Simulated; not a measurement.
# The substitutional impurity Ba_Al in AlN (P6_3mc) at charge −1, part 2 of 2

Aim: the structure, spin and electronic states of Ba_Al in AlN (P6_3mc) with charge −1. The model is a cell of 72 host atoms with 1 Al taken out and 1 Ba put in.

Plane-wave PAW DFT, r2SCAN; relaxation and single points of a defect supercell at fixed charge in a uniform background.

So far: Set-up; Relaxation, r2SCAN.

**2. Relaxation, r2SCAN (continued)**

Level of this step: plane-wave PAW DFT, r2SCAN; relaxation of all atoms of a defect supercell at fixed charge in a uniform background; PAW set soft_1.

Step by step:

```csv
step,energy less that of the first step (eV),largest force component (eV/Å)
1,0.0000,15.4219
2,-9.7578,8.2698
3,-14.4076,2.9005
4,-15.6250,0.6789
5,-15.7661,0.5710
6,-15.7949,0.3520
7,-15.7992,0.1604
8,-15.8006,0.0155
9,-15.8006,0.0154
```

The atoms that moved most (Å, from the sites as typed, ahead of the random displacement, the mean shift of all atoms taken out):

```csv
atom,dx,dy,dz,length
N40,0.001,0.000,0.743,0.743
N35,0.313,-0.181,-0.207,0.417
N43,-0.006,0.355,-0.204,0.409
N11,-0.310,-0.171,-0.204,0.409
Al37,0.051,-0.030,0.172,0.182
Ba34,0.015,-0.009,0.181,0.182
Al13,-0.053,-0.028,0.171,0.181
Al45,-0.002,0.060,0.171,0.181
```

The largest force component ends at 0.0154 eV/Å, within the tolerance of 0.02 eV/Å. The energy fell by 15.80 eV, counted from the randomly displaced start.

Neighbours of Ba34 at the end:

```csv
atom,distance (Å)
N35,2.350
N11,2.366
N43,2.367
N40,2.462
Al37,3.085
Al45,3.101
Al13,3.101
Al26,3.136
Al58,3.136
Al2,3.145
Al66,3.146
Al10,3.161
Al42,3.161
```

**3. Single point**

The relaxed structure is kept and the sampling changed to a 2×2×2 shifted mesh. This run also reports how far each state near the gap is spread.

The sampling is now a 2×2×2 shifted mesh.

qm1.point/input.yaml

```yaml
crystal:
  checkpoint: "../qm1.relax.run"
  host: checkpoint
total_charge: -1
basis:
  ecutwfc: 500
  xc_grid: 2
hamiltonian:
  xc: r2scan
  pseudopotentials: { kind: paw, paw: { folder: soft_1 } }
kpoints:
  mp_grid: { grid: [2, 2, 2], shift: [0.5, 0.5, 0.5] }
scf:
  occupations: { method: fermi_dirac, width: 0.01 }
  max_iter: 100
output:
  forces: true
  eigenvalues: true
  charged_corrections:
    epsilon: [4.49, 4.49, 4.72]
    static_epsilon: [8.15, 8.15, 9.65]
    defect_position: [0.444444, 0.555556, 0.499602]
  eigenstates: { localisation: true }
  populations: true
  band_densities: [{ bands: [v1, v1] }, { bands: [c1, c1] }]
  write_density: true
  write_potential: true
  volumetric_format: npy
checkpoint:
  read: "../qm1.relax.run"
  write: "../qm1.point.run"
  compress: false
  write_wavefunctions: false
  write_every: 100000
```

On the command line:

```sh
$ dft run input.yaml --threads 4 --pin off --max-ram 7536MiB --backend cpu --events-out ev --progress --plain --runs-dir out
```

Numbers of over 12 decimals in the logs are rounded to 6 here.

What it wrote:

```text
[...]
crystal.checkpoint: the structure is that of <dir>, a `relax` run, at its step 9: its result, under r2scan at a charge of -1 e; 72 atoms read, 0 with a starting moment; crystal.structure_sha256 for this input is
[...]
Crystal: 72 atoms, lattice volume = 748.907 Å³
Basis set: ecut = 500 eV, 18913 PW (Γ), exchange–correlation on 144×144×150 points (8 copies of the dense FFT grid, shifted against one another)
Bands: 220, of which v1, the nominal top of the filled ones, is band 148 counted from 1 (147 counted from 0)
Symmetry: 1 space group operations
[...]
k-points: 4 of 8 (time reversal used)
[...]
SCF iter   6: F=-38833.169873 eV  HF=-38833.169873 eV  |F-HF|=5.81e-9  |Δ(HF+E_count)|=   2.51e-7  Δρ=2.63e-6  dr2=3.83e-8  dr2_τ=4.21e-9  ethr=3.38e-11  ⟨swp⟩=11.5  Hψ=6397  notcnv=0
SCF 1 converged in 6 iterations: F = -38833.169873 eV  dr2 = 3.83e-8
[...]
SCF converged after 6 iterations
Free energy (F): -38833.169873 eV
[...]
Internal energy: -38833.169873 eV  (E = F + TS)
E sigma→0 (E₀):  -38833.169873 eV
Fermi energy:    10.612150 eV
[...]
--- Forces (eV/Å), atoms counted from 1 ---
  atom   1  Al     0.01841954    -0.01510831    -0.02468495
  atom   2  Al     0.00031493     0.02817121    -0.01133011
  [... 8 atoms left out ...]
  atom  11  N      0.06605997    -0.07170084     0.05563739
  [... 14 atoms left out ...]
  atom  26  Al    -0.02317322     0.02390831    -0.03460481
  [... 7 atoms left out ...]
  atom  34  Ba    -0.14201173     0.09092144    -0.14375266
  atom  35  N      0.09229634    -0.04863223     0.00431184
  atom  36  N     -0.06373801     0.03549435     0.03079147
  [... 3 atoms left out ...]
  atom  40  N     -0.04149507     0.02111091     0.08167736
  [... 2 atoms left out ...]
  atom  43  N      0.08909676    -0.03210470     0.05910919
  [... 14 atoms left out ...]
  atom  58  Al    -0.03587639     0.00922525    -0.03337140
  [... 7 atoms left out ...]
  atom  66  Al    -0.02532511    -0.01600324    -0.01311415
  [... 6 atoms left out ...]
  max |Σ_I F_I| component: 2.76e-2 eV/Å
[...]
F Makov-Payne    = n/a  (the rows are of the electrons' constant alone; dft place-levels tells what screens the charge)
[...]
--- Band table (eV) ---
[...]
[... further k-points left out ...]
--- Löwdin populations: 72 sites ---
  site symbol       q [e]
     0     Al      1.8681
     1     Al      1.9261
  [... 8 atoms left out ...]
    10      N      6.2163
  [... 14 atoms left out ...]
    25     Al      1.9265
  [... 7 atoms left out ...]
    33     Ba      7.8442
    34      N      6.2193
    35      N      6.0579
  [... 3 atoms left out ...]
    39      N      6.1692
  [... 2 atoms left out ...]
    42      N      6.2161
  [... 14 atoms left out ...]
    57     Al      1.9265
  [... 7 atoms left out ...]
    65     Al      1.9261
  [... 6 atoms left out ...]
  spilling = 0.009589 (of n_electrons = 296.000000)
--- Band densities, each state counted as filled ---
  window                                       electrons  max residual (eV)  cut levels
  bands: [v1, v1]                               2.000000             3.1e-9           0
  bands: [c1, c1]                               2.000000             9.3e-5           0
```

Elapsed: 90 s, on 4 threads of Arm Neoverse V1, shared host; peak memory 4 GiB; 5.5 min of CPU time.

In the SCF lines HF is the Harris–Foulkes energy and dr2 the Hartree energy of the density residual, in eV; the loop may stop once dr2 is under the threshold and the program's other checks hold. Hψ counts applications of the Hamiltonian.

Under r2SCAN at a 2×2×2 shifted mesh the largest force component on this structure is 0.14 eV/Å, so it isn't at rest in these settings.

From eigenstates.tsv, first k-point; energies on the run's zero. The participation number counts the atoms that a state is spread over, of 72; bands count from 0.

```csv
spin,band,energy (eV),occupation,participation,largest share on,share
both,142,7.023,2.00,32.5,N43,0.08
both,143,7.122,2.00,23.7,N36,0.13
both,144,7.714,2.00,6.8,N40,0.35
both,145,7.872,2.00,7.9,N11,0.22
both,146,8.340,2.00,6.6,N35,0.30
both,147,8.453,2.00,7.8,N43,0.22
both,148,12.950,0.00,29.1,Ba34,0.12
both,149,13.207,0.00,46.6,Ba34,0.08
both,150,13.275,0.00,47.9,Ba34,0.07
both,151,13.382,0.00,60.8,Al18,0.03
both,152,13.461,0.00,55.7,Ba34,0.07
```

Under r2SCAN at the first k-point of a 2×2×2 shifted mesh, the highest filled state is spread over 8 of 72 atoms, and the lowest empty one, 4.50 eV above it, is spread over 29 of 72 atoms.

Löwdin populations of the atoms near the centre, and their excess over far atoms of the same element, which can also hold differences between inequivalent host sites (the log counts sites from 0):

```csv
atom,distance from the centre (Å),electrons,excess
Ba34,0.18,7.844,-
N11,2.29,6.216,0.134
N35,2.29,6.219,0.137
N43,2.29,6.216,0.134
N40,2.64,6.169,0.087
N36,3.12,6.058,-0.025
Al2,3.14,1.926,0.059
Al26,3.14,1.927,0.059
```

Smooth density of the highest filled band in the ac plane at fractional y = 0.556, through the centre, with atoms of Al and N and Ba within 0.45 Å of it.

Values in units of 1e-2 Å⁻³, 13 rows by 16 columns, each cell a mean:
```
0.0 0.0 0.0 0.0 0.1 0.0 0.1 0.1 0.0 0.1 0.0 0.0 0.0 0.0 0.0 0.0
0.0 0.0 0.0 0.0 0.0 0.1 1.2 2.1 0.6 0.0 0.0 0.0 0.0 0.0 0.0 0.0
0.0 0.0 0.0 0.0 0.0 0.2 3.3 8.1 1.2 0.1 0.0 0.0 0.0 0.0 0.0 0.0
0.0 0.1 0.1 0.0 0.0 0.3 3.7 7.9 1.1 0.1 0.0 0.0 0.2 0.0 0.0 0.0
0.0 0.2 0.1 0.0 0.1 0.2 0.5 0.7 0.4 0.1 0.0 0.0 0.2 0.1 0.0 0.0
0.0 0.0 0.0 0.1 0.5 1.3 1.5 1.1 1.0 0.5 0.3 0.1 0.0 0.0 0.0 0.0
0.5 0.1 0.1 0.5 1.1 0.7 3.8 5.3 2.0 1.0 1.4 0.3 0.0 0.3 0.4 0.1
0.4 0.1 0.1 0.4 1.5 0.6 3.7 6.9 1.6 1.8 1.6 0.1 0.0 0.3 0.4 0.1
0.1 0.0 0.0 0.1 0.5 0.3 0.2 0.4 0.2 0.6 0.4 0.0 0.0 0.0 0.1 0.0
0.0 0.1 0.1 0.0 0.1 0.1 0.8 1.8 0.3 0.1 0.1 0.1 0.2 0.1 0.0 0.0
0.0 0.1 0.1 0.0 0.0 0.1 1.1 2.4 0.4 0.0 0.0 0.1 0.4 0.1 0.0 0.0
0.0 0.0 0.0 0.0 0.0 0.1 0.6 1.0 0.3 0.0 0.0 0.0 0.1 0.1 0.0 0.0
0.0 0.0 0.0 0.0 0.0 0.0 0.1 0.1 0.1 0.0 0.0 0.0 0.0 0.0 0.0 0.0
```
Columns run along a (9.3 Å), rows up along c (10.0 Å). Atoms in or near the plane, at fractional coordinates: Al at (0.11, 0.50), N at (0.11, 0.19), Al at (0.11, 0.00), N at (0.11, 0.69), Ba at (0.45, 0.52), N at (0.44, 0.19), Al at (0.44, 0.98), N at (0.44, 0.76), Al at (0.78, 0.50), N at (0.78, 0.19), Al at (0.78, 0.00), N at (0.77, 0.69).

Smooth density of the lowest empty band in the ac plane at fractional y = 0.556, through the centre, with atoms of Al and N and Ba within 0.45 Å of it.

Values in units of 1e-2 Å⁻³, 13 rows by 16 columns, each cell a mean:
```
0.1 0.1 0.1 0.1 0.0 0.0 0.0 0.0 0.0 0.0 0.0 0.1 0.1 0.1 0.1 0.1
0.4 0.3 0.2 0.1 0.1 0.1 0.1 0.0 0.1 0.2 0.2 0.2 0.2 0.2 0.3 0.4
0.8 0.2 0.1 0.2 0.3 0.3 0.7 0.9 0.6 0.5 0.4 0.2 0.1 0.3 1.2 1.8
0.4 1.5 1.8 0.2 0.7 0.5 0.5 1.0 0.3 0.5 0.4 0.6 2.1 0.7 0.9 1.4
0.1 1.1 0.9 0.4 1.4 1.4 0.7 0.6 0.5 0.9 0.7 0.4 1.2 0.5 0.2 0.4
0.2 0.1 0.2 0.7 1.3 1.7 1.3 1.2 0.8 1.0 0.9 0.5 0.1 0.1 0.2 0.3
0.1 0.0 0.1 0.2 0.3 0.6 0.8 0.8 1.1 0.9 0.5 0.3 0.1 0.1 0.1 0.1
0.1 0.1 0.2 0.1 0.0 0.2 0.3 0.1 0.4 0.3 0.1 0.2 0.2 0.1 0.0 0.0
0.1 0.1 0.1 0.1 0.1 0.1 0.1 0.0 0.1 0.1 0.1 0.1 0.1 0.1 0.1 0.1
0.1 0.2 0.2 0.1 0.1 0.1 0.1 0.2 0.1 0.1 0.1 0.1 0.2 0.1 0.1 0.1
0.1 1.0 0.7 0.1 0.1 0.0 0.5 1.0 0.2 0.1 0.1 0.2 1.0 0.5 0.0 0.1
0.1 0.2 0.1 0.1 0.1 0.1 0.1 0.2 0.1 0.1 0.1 0.1 0.2 0.1 0.1 0.2
0.3 0.1 0.1 0.1 0.1 0.1 0.1 0.0 0.1 0.1 0.2 0.1 0.0 0.1 0.2 0.3
```
Columns run along a (9.3 Å), rows up along c (10.0 Å). Atoms in or near the plane, at fractional coordinates: Al at (0.11, 0.50), N at (0.11, 0.19), Al at (0.11, 0.00), N at (0.11, 0.69), Ba at (0.45, 0.52), N at (0.44, 0.19), Al at (0.44, 0.98), N at (0.44, 0.76), Al at (0.78, 0.50), N at (0.78, 0.19), Al at (0.78, 0.00), N at (0.77, 0.69).

Valence density in the ac plane at fractional y = 0.556, through the centre, with atoms of Al and N and Ba within 0.45 Å of it. It is the smooth field of the valence electrons, not physical close to the nuclei.

Values in e/Å³, 13 rows by 16 columns, each cell a mean:
```
0.3 0.1 0.1 0.4 0.4 0.3 0.1 0.1 0.2 0.4 0.4 0.3 0.1 0.2 0.4 0.5
0.2 0.1 0.1 0.2 0.2 0.2 0.4 0.5 0.3 0.2 0.2 0.1 0.1 0.1 0.2 0.3
0.2 0.3 0.4 0.2 0.1 0.4 1.8 2.7 1.0 0.2 0.1 0.3 0.4 0.3 0.2 0.1
0.7 2.3 2.3 0.6 0.2 0.4 1.6 2.3 0.9 0.2 0.3 1.3 2.7 1.6 0.3 0.2
0.5 2.0 1.9 0.5 0.1 0.2 0.4 0.6 0.3 0.1 0.2 1.0 2.3 1.3 0.3 0.1
0.2 0.3 0.3 0.2 0.1 0.5 1.1 1.0 1.0 0.3 0.1 0.2 0.3 0.3 0.1 0.1
0.3 0.1 0.1 0.2 0.2 0.6 1.1 0.9 1.1 0.4 0.2 0.2 0.1 0.1 0.4 0.4
0.3 0.1 0.2 0.3 0.3 0.2 0.6 0.8 0.4 0.2 0.3 0.2 0.1 0.2 0.4 0.4
0.1 0.1 0.1 0.2 0.2 0.1 0.1 0.1 0.1 0.1 0.2 0.1 0.1 0.1 0.2 0.2
0.5 1.2 1.0 0.3 0.1 0.3 0.8 1.2 0.5 0.2 0.2 0.5 1.2 0.9 0.3 0.2
0.9 3.0 2.6 0.6 0.2 0.5 2.2 3.1 1.2 0.2 0.2 1.3 3.2 2.2 0.4 0.2
0.3 1.0 0.8 0.2 0.1 0.2 0.7 1.0 0.4 0.1 0.1 0.4 1.1 0.7 0.2 0.1
0.2 0.1 0.1 0.2 0.2 0.2 0.1 0.1 0.2 0.2 0.2 0.2 0.1 0.1 0.2 0.2
```
Columns run along a (9.3 Å), rows up along c (10.0 Å). Atoms in or near the plane, at fractional coordinates: Al at (0.11, 0.50), N at (0.11, 0.19), Al at (0.11, 0.00), N at (0.11, 0.69), Ba at (0.45, 0.52), N at (0.44, 0.19), Al at (0.44, 0.98), N at (0.44, 0.76), Al at (0.78, 0.50), N at (0.78, 0.19), Al at (0.78, 0.00), N at (0.77, 0.69).

From the caveats of place-levels on the r2SCAN run of this state at a 2×2×2 shifted mesh, each cut to its opening words:

- charge −1: it parts from the run at its places by a charge that spreads by about 1.4 Å along one vector (1.4 Å or more is wide), by its potential at epsilon [4.49, 4.49, [...]
- charge −1: the far atoms show a dipole or second moment of the defect's charge, for which the correction takes or leaves out 0.106 eV: further moments aren't read, and [...]
- charge −1: its displacements don't fall off away from the defect: farther atoms stand 0.038 Å off the host's places

**4. Summary of results**

```yaml
charge: −1
total_moment: none, the run has no spin polarisation
energy_gained_in_the_first_finished_relaxation_of_this_state_as_set_up: 15.80 eV, from the randomly displaced start
largest_displacement_from_the_ideal_sites: 0.74 Å
neighbours_of_ba34: N 2.35, N 2.37, N 2.37, N 2.46, Al 3.09, Al 3.10, Al 3.10, Al 3.14, Al 3.14, Al 3.15, Al 3.15, Al 3.16 Å
move_of_ba34_off_its_site: 0.18 Å
highest_filled_state_at_the_first_k_point: spread over 8 of 72 atoms
lowest_empty_state_at_the_first_k_point: 4.50 eV above it, spread over 29 of 72 atoms
```

What this shows: At charge −1 the cell relaxes by 15.80 eV from its start (a figure that depends in part on that start) in its first finished relaxation; after the last one (r2SCAN) atoms stand up to 0.74 Å from the ideal sites; at the first k-point the highest filled state is spread over 8 of 72 atoms and the lowest empty one lies 4.50 eV above it. place-levels (r2SCAN) holds charge −1 at 0 μB, and puts (0/−1) at 1.33 eV above the valence top, with a gap of 4.88 eV. The energy fell by 15.801 eV from the randomly displaced start; against the sites as typed, N40 ends farthest off, by 0.74 Å, once the mean shift is taken out. Against a neutral run at the same places, place-levels reads the difference in charge as wide (1.45 Å where it is widest against the cell, wide from 1.40 Å); the carrier so read can be that of either run. What this leaves open: r2SCAN makes the gap too small and tends to spread out bound carriers; spin–orbit coupling, which can matter with heavy atoms, is left out; force components of up to 0.14 eV/Å remain in a run at the final settings.

[Logs are printed without paths, hosts, clocks, repeated set-up lines and the standing remarks that a program may print on its own settings, such as how far it seeks lower states.]

[Hosts, paths, dates, database ids (printed as entryN), source tags and the programs' standing remarks are cut or masked in the printed files.]

[A defect's name tells the site on which it was built; relaxed atoms can leave that site.]

[For some hosts the program warned that the k-mesh of the response run may be too coarse for force constants and the static dielectric constant; such warnings are not shown here.]
